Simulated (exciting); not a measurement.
## Electron–core-hole interaction in the K L₂,₃ spectrum of KBr

Wanted: the near-edge spectrum and the bound core excitons at the K L₂,₃ edge of KBr.

Calculated with exciting sodium; X-ray absorption, core-level Bethe-Salpeter equation, exchange and statically screened direct term, Tamm-Dancoff, all-electron LAPW+lo PBE, spinor conduction states.

### 1. The starting structure

The structure is cubic, space group Fm-3m (No. 225). The conventional cell has a = 6.600 Å, b = 6.600 Å, c = 6.600 Å, α = 90.00°, β = 90.00°, γ = 90.00°. Nearest to Br lie 6 K at 3.30 Å. Nearest to K lie 6 Br at 3.30 Å. Farther neighbours and most contacts between anions are not listed.

As a file:

```xyz
2
Lattice="0.0000 3.3000 3.3000 3.3000 0.0000 3.3000 3.3000 3.3000 0.0000" Properties=species:S:1:pos:R:3 pbc="T T T"
Br    3.3000    3.3000    3.3000
K     0.0000    0.0000    0.0000
```

Differences between curves are given as r.m.s. difference over r.m.s. height.

### 2. The self-consistent potential

The species files are the program's own, with muffin-tin radii set in the input.

File input.xml:

```
<input>
  <title>KBr</title>
  <structure speciespath="." autormt="false" epslat="1.0e-5">
    <crystal>
      <basevect>0.0000000000 6.2360962101 6.2360962101</basevect>
      <basevect>6.2360962101 0.0000000000 6.2360962101</basevect>
      <basevect>6.2360962101 6.2360962101 0.0000000000</basevect>
    </crystal>
    <species speciesfile="Br.xml" rmt="2.300">
      <atom coord="0.5000000000 0.5000000000 0.5000000000"/>
    </species>
    <species speciesfile="K.xml" rmt="2.464">
      <atom coord="0.0000000000 0.0000000000 0.0000000000"/>
    </species>
  </structure>
  <groundstate do="fromscratch" xctype="GGA_PBE" ngridk="4 4 4" rgkmax="7" gmaxvr="14" nempty="8" swidth="0.001" maxscl="100" epsengy="1e-5">
    <spin spinorb="true"/>
  </groundstate>
</input>
```

Run with:

```console
$ OMP_NUM_THREADS=1 mpirun -n 8 exciting
```

The log of the run:

```text
EXCITING SODIUM started
********************************************************************************
* Ground-state run starting from atomic densities                              *
********************************************************************************
+ Starting initialization                                                      +
 Lattice vectors (cartesian) :
      0.0000000000      6.2360962101      6.2360962101
      6.2360962101      0.0000000000      6.2360962101
      6.2360962101      6.2360962101      0.0000000000
 Reciprocal lattice vectors (cartesian) :
     -0.5037755268      0.5037755268      0.5037755268
      0.5037755268     -0.5037755268      0.5037755268
      0.5037755268      0.5037755268     -0.5037755268
 Unit cell volume                           :     485.0297931931
 Brillouin zone volume                      :       0.5114123234
 Species :    1 (Br)
     parameters loaded from                 :    Br.xml
     name                                   :    bromine
     nuclear charge                         :     -35.00000000
     electronic charge                      :      35.00000000
     atomic mass                            :  145656.08150000
     muffin-tin radius                      :       2.30000000
     # of radial points in muffin-tin       :     350
     atomic positions (lattice) :
       1 :   0.00000000  0.00000000  0.00000000
 Species :    2 (K)
     parameters loaded from                 :    K.xml
     name                                   :    potassium
     nuclear charge                         :     -19.00000000
     electronic charge                      :      19.00000000
     atomic mass                            :   71271.84085000
     muffin-tin radius                      :       2.46400000
     # of radial points in muffin-tin       :     350
     atomic positions (lattice) :
       1 :   0.50000000  0.50000000  0.50000000
 Total number of atoms per unit cell        :       2
 Spin treatment                             :    spin-polarised
 Spin-orbit coupling is included
 Global magnetic field (cartesian) :        0.00000000   0.00000000   0.00000000
 non-collinear magnetisation
 Number of Bravais lattice symmetries       :      48
 Number of crystal symmetries               :      48
 k-point grid                               :       4    4    4
 Total number of k-points                   :       8
 k-point set is reduced with crystal symmetries
 R^MT_min * |G+k|_max (rgkmax)              :       7.00000000
 Species with R^MT_min                      :       1 (Br)
 Maximum |G+k| for APW functions            :       3.04347826
 Maximum |G| for potential and density      :      14.00000000
 G-vector grid sizes                        :      40    40    40
 Total number of G-vectors                  :   22419
 Maximum angular momentum used for
     APW functions                          :       8
     computing H and O matrix elements      :       8
     potential and density                  :       8
     inner part of muffin-tin               :       2
 Total nuclear charge                       :     -54.00000000
 Total electronic charge                    :      54.00000000
 Total core charge                          :      28.00000000
 Total valence charge                       :      26.00000000
 Number of empty states                     :       8
 Total number of valence states             :      44
 Maximum Hamiltonian size                   :     282
 Maximum number of plane-waves              :     259
 Total number of local-orbitals             :      23
 Exchange-correlation type                  :      20
     Perdew-Burke-Ernzerhof, Phys. Rev. Lett. 77, 3865 (1996)
     Generalised gradient approximation (GGA)
 Smearing scheme                            :    Gaussian
 Smearing width                             :       0.00100000
 Using multisecant Broyden potential mixing
+ Ending initialization                                                        +
********************************************************************************
* Groundstate module started                                                   *
********************************************************************************
 Output level for this task is set to normal
+ Self-consistent loop started                                                 +
 Density and potential initialised from atomic data
+ SCF iteration number :    1                                                  +
 Total energy                               :     -3213.07566816
 _______________________________________________________________
 Fermi energy                               :        -0.04748602
 Kinetic energy                             :      3276.39900279
 Coulomb energy                             :     -6363.57566674
 Exchange energy                            :      -123.42798850
 Correlation energy                         :        -2.47101572
 No external B-field energy in total energy
 DOS at Fermi energy (states/Ha/cell)       :         0.00000000
 Electron charges :
     core                                   :        28.00000000
     core leakage                           :         0.00004656
     valence                                :        26.00000000
     interstitial                           :         2.95732139
     charge in muffin-tin spheres :
                  atom     1    Br          :        33.40960121
                  atom     2     K          :        17.63307740
     total charge in muffin-tins            :        51.04267861
     total charge                           :        54.00000000
 Moments :
     interstitial                 :     0.00000000     0.00000000     0.00000000
     moment in muffin-tin spheres :
         atom     1    Br         :    -0.00000000    -0.00000000     0.00000000
         atom     2     K         :     0.00000000    -0.00000000     0.00000000
     total moment in muffin-tins  :     0.00000000    -0.00000000     0.00000000
     total moment                 :     0.00000000    -0.00000000     0.00000000
 Estimated fundamental gap                  :         0.17277660
        valence-band maximum at    1      0.0000  0.0000  0.0000
     conduction-band minimum at    1      0.0000  0.0000  0.0000
[... further iterations ...]
| Convergence targets achieved. Performing final SCF iteration                 +
 Total energy                               :     -3208.91464682
 _______________________________________________________________
 Fermi energy                               :        -0.01710983
 Kinetic energy                             :      3279.05010175
 Coulomb energy                             :     -6362.16818463
 Exchange energy                            :      -123.32719257
 Correlation energy                         :        -2.46937137
 No external B-field energy in total energy
 DOS at Fermi energy (states/Ha/cell)       :         0.00000000
 Electron charges :
     core                                   :        28.00000000
     core leakage                           :         0.00004720
     valence                                :        26.00000000
     interstitial                           :         3.09404742
     charge in muffin-tin spheres :
                  atom     1    Br          :        33.24736368
                  atom     2     K          :        17.65858890
     total charge in muffin-tins            :        50.90595258
     total charge                           :        54.00000000
 Moments :
     interstitial                 :     0.00000000    -0.00000000    -0.00000000
     moment in muffin-tin spheres :
         atom     1    Br         :    -0.00000000    -0.00000000    -0.00000000
         atom     2     K         :     0.00000000     0.00000000     0.00000000
     total moment in muffin-tins  :     0.00000000    -0.00000000    -0.00000000
     total moment                 :     0.00000000    -0.00000000    -0.00000000
 Estimated fundamental gap                  :         0.15820627
        valence-band maximum at    1      0.0000  0.0000  0.0000
     conduction-band minimum at    1      0.0000  0.0000  0.0000
+ Self-consistent loop stopped                                                 +
 STATE.OUT is written
********************************************************************************
* Groundstate module stopped                                                   *
********************************************************************************
 Total time spent (seconds)                 :        37.34
- CAUTION! Warnings have been written in file WARNING.OUT !                    -
| EXCITING SODIUM stopped                                                      =
```

Wall time 39 s (8 MPI ranks of Intel Xeon 6975P-C (Granite Rapids), shared host).

WARNINGS.OUT holds: GGA inconsistent with non-collinear magnetism; Inversion symmetry is present. Consider using input%groundstate%solver%type = "inversionsymmetry". The moments stay zero here.

The mesh shows a gap of 4.30 eV. Core levels (Dirac, from the valence top):

```csv
atom,level,energy (eV)
Br,2s1/2,-1723.8
Br,2p1/2,-1551.5
Br,2p3/2,-1504.0
Br,3s1/2,-229.6
Br,3p1/2,-169.6
Br,3p3/2,-162.8
K,1s1/2,-3514.3
K,2s1/2,-345.9
K,2p1/2,-274.5
K,2p3/2,-271.6
```

### 3. A richer basis for the empty states

Each species file gets more local orbitals, built from u and its energy derivative at 0.15 Ha and u at 0.9 Ha.

input.xml is that of step 2.

File SPECIES.xml, added lines:

```
<lo l="L">  <!-- L = 0, 1, 2 -->
  <wf matchingOrder="0" trialEnergy="0.1500" searchE="false"/>
  <wf matchingOrder="1" trialEnergy="0.1500" searchE="false"/>
  <wf matchingOrder="0" trialEnergy="0.9000" searchE="false"/>
</lo>
```

Run with:

```console
$ OMP_NUM_THREADS=1 mpirun -n 8 exciting
```

The log of the run:

```text
EXCITING SODIUM started
********************************************************************************
* Ground-state run starting from atomic densities                              *
********************************************************************************
+ Starting initialization                                                      +
[... lattice and species ...]
 Spin treatment                             :    spin-polarised
 Spin-orbit coupling is included
 Global magnetic field (cartesian) :        0.00000000   0.00000000   0.00000000
 non-collinear magnetisation
 Number of Bravais lattice symmetries       :      48
 Number of crystal symmetries               :      48
 k-point grid                               :       4    4    4
 Total number of k-points                   :       8
 k-point set is reduced with crystal symmetries
 R^MT_min * |G+k|_max (rgkmax)              :       7.00000000
 Species with R^MT_min                      :       1 (Br)
 Maximum |G+k| for APW functions            :       3.04347826
 Maximum |G| for potential and density      :      14.00000000
 G-vector grid sizes                        :      40    40    40
 Total number of G-vectors                  :   22419
 Maximum angular momentum used for
     APW functions                          :       8
     computing H and O matrix elements      :       8
     potential and density                  :       8
     inner part of muffin-tin               :       2
 Total nuclear charge                       :     -54.00000000
 Total electronic charge                    :      54.00000000
 Total core charge                          :      28.00000000
 Total valence charge                       :      26.00000000
 Number of empty states                     :       8
 Total number of valence states             :      44
 Maximum Hamiltonian size                   :     300
 Maximum number of plane-waves              :     259
 Total number of local-orbitals             :      41
 Exchange-correlation type                  :      20
     Perdew-Burke-Ernzerhof, Phys. Rev. Lett. 77, 3865 (1996)
     Generalised gradient approximation (GGA)
 Smearing scheme                            :    Gaussian
 Smearing width                             :       0.00100000
 Using multisecant Broyden potential mixing
+ Ending initialization                                                        +
********************************************************************************
* Groundstate module started                                                   *
********************************************************************************
 Output level for this task is set to normal
+ Self-consistent loop started                                                 +
 Density and potential initialised from atomic data
[...]
total charge in muffin-tins            :        50.90224183
     total charge                           :        54.00000000
 Moments :
     interstitial                 :     0.00000000     0.00000000     0.00000000
     moment in muffin-tin spheres :
         atom     1    Br         :    -0.00000000    -0.00000000    -0.00000000
         atom     2     K         :     0.00000000     0.00000000     0.00000000
     total moment in muffin-tins  :     0.00000000    -0.00000000    -0.00000000
     total moment                 :     0.00000000    -0.00000000    -0.00000000
 Estimated fundamental gap                  :         0.15776246
        valence-band maximum at    1      0.0000  0.0000  0.0000
     conduction-band minimum at    1      0.0000  0.0000  0.0000
 RMS change in effective potential (target) :  0.425711E-04  ( 0.100000E-05)
 Absolute change in total energy   (target) :  0.988098E-02  ( 0.100000E-04)
 Charge distance                   (target) :  0.143114E-04  ( 0.100000E-04)
+ Reached self-consistent loops maximum :  100                                 +
 Total energy                               :     -3208.91616288
 _______________________________________________________________
 Fermi energy                               :        -0.01667512
 Kinetic energy                             :      3279.04638471
 Coulomb energy                             :     -6362.16731480
 Exchange energy                            :      -123.32595288
 Correlation energy                         :        -2.46927991
 No external B-field energy in total energy
 DOS at Fermi energy (states/Ha/cell)       :         0.00000000
 Electron charges :
     core                                   :        28.00000000
     core leakage                           :         0.00004718
     valence                                :        26.00000000
     interstitial                           :         3.09775898
     charge in muffin-tin spheres :
                  atom     1    Br          :        33.24377038
                  atom     2     K          :        17.65847064
     total charge in muffin-tins            :        50.90224102
     total charge                           :        54.00000000
 Moments :
     interstitial                 :    -0.00000000     0.00000000    -0.00000000
     moment in muffin-tin spheres :
         atom     1    Br         :    -0.00000000    -0.00000000    -0.00000000
         atom     2     K         :     0.00000000     0.00000000     0.00000000
     total moment in muffin-tins  :     0.00000000    -0.00000000    -0.00000000
     total moment                 :     0.00000000    -0.00000000    -0.00000000
 Estimated fundamental gap                  :         0.15776247
        valence-band maximum at    1      0.0000  0.0000  0.0000
     conduction-band minimum at    1      0.0000  0.0000  0.0000
+ Self-consistent loop stopped                                                 +
 STATE.OUT is written
********************************************************************************
* Groundstate module stopped                                                   *
********************************************************************************
 Total time spent (seconds)                 :       254.15
- CAUTION! Warnings have been written in file WARNING.OUT !                    -
| EXCITING SODIUM stopped                                                      =
```

Wall time 4.2 min (8 MPI ranks).

No converged result was reached; the numbers in the log don't describe the system.

(Continued in part 2 of 3.)

[Banner, clock and machine lines of the logs are left out without a mark of their own.]

[Logs are printed without paths, hosts, clocks, repeated set-up lines and the standing remarks that a program may print on its own settings, such as how far it seeks lower states.]

[Hosts, paths, dates, database ids (printed as entryN), source tags and the programs' standing remarks are cut or masked in the printed files.]
